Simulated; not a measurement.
## CsPbF3, mode at q = (-0.5, -0.5, -0.5) of 68.3i cm⁻¹, pattern of space group no. 167: energy from the parent against largest atomic shift, fitted and tested on a withheld row

System: CsPbF3, mode at q = (-0.5, -0.5, -0.5) of 68.3i cm⁻¹, pattern of space group no. 167, 2 Cs, 2 Pb and 6 F in the cell. Cell as run: a = 6.808, b = 6.808, c = 6.808 Å, angles 90.0, 60.0, 60.0°, 10 atoms. From the study “CsPbF3 (Pm-3m): following an unstable mode”.

Method: DFT PBEsol, scalar-relativistic, plane waves, PAW; PAW set soft_1. Settings shared by all rows: cutoff 420 eV, 6×6×6 k-mesh. Of the 4 patterns followed to their end from this parent, this one ends 0.644 meV/atom above the lowest, Imma. Another end point lies within 1 meV/atom; how such a difference moves with mesh and cutoff was not tested. Each path keeps the symmetry of its pattern, so a lower phase may lie along a pattern not tried. Spin-orbit coupling is left out, which can matter for the heavy elements here.

Computed values, one withheld:

```csv
largest atomic shift (Å),energy from the parent (meV/atom)
0,0.00
0.04,-0.16
0.08,-0.61
0.14,-1.78
0.22,?
0.32,-6.33
0.45,-5.42
0.6,10.55
```

Fit the rows given and predict the energy from the parent at largest atomic shift = 0.22 Å.

**Law.** Measured from the parent, where it is zero, the energy is expanded in even powers of the amplitude, as for a mode whose two signs are alike. In symbols, E = c2 u² + c4 u⁴ + c6 u⁶, with energy from the parent in meV/atom.

**Fit.** Least squares on 6 rows gives c2 = -97.2958, c4 = 344.026 and c6 = 21.2329.

| largest atomic shift (Å) | computed | fit | computed − fit |
| --- | --- | --- | --- |
| 0.04 | -0.16 | -0.155 | -0.005 |
| 0.08 | -0.61 | -0.609 | -0.001 |
| 0.14 | -1.78 | -1.775 | -0.005 |
| 0.32 | -6.33 | -6.333 | 0.003 |
| 0.45 | -5.42 | -5.419 | -0.001 |
| 0.6 | 10.55 | 10.550 | 0.000 |

The quadratic term is negative, so the parent is unstable along this mode; the fit's minimum lies at u = 0.374 Å, 6.82 meV/atom down.

**Prediction.** At largest atomic shift = 0.22 Å the law predicts -3.901 meV/atom. The computed value is -3.90 meV/atom, within one unit of its last digit of the prediction. The row lies between fitted rows, so this is an interpolation. The miss is of the size of the rounding of the printed values.

Measured cost of this study's runs, whether or not they are used above (PBEsol, CsPbF3, cutoff 420 eV), all on 4 threads of Arm Neoverse V2, shared host:

| run | atoms | k-mesh | q-mesh | runs | wall time |
| --- | --- | --- | --- | --- | --- |
| SCF | 5 | 4×4×4 | – | 1 | 0.75 s |
| cell relaxation | 5 | 6×6×6 | – | 2 | 2.6 to 6 s each |
| DFPT phonons and Raman tensors | 5 | 6×6×6 | – | 1 | 3 min |
| DFPT phonons | 5 | 6×6×6 | 2×2×2 | 3 | 2 to 2.7 min each |
| SCF | 5 | 6×6×6 | – | 2 | 1.1 to 1.3 s each |
| SCF | 10 | 6×6×6 | – | 16 | 3.5 to 8.3 s each |
| cell relaxation | 10 | 6×6×6 | – | 2 | 13 to 47 s each |
| DFPT phonons | 10 | 6×6×6 | – | 1 | 9.7 min |

[Logs are printed without paths, hosts, clocks, repeated set-up lines and the standing remarks that a program may print on its own settings, such as how far it seeks lower states.]

[Hosts, paths, dates, database ids (printed as entryN), source tags and the programs' standing remarks are cut or masked in the printed files.]
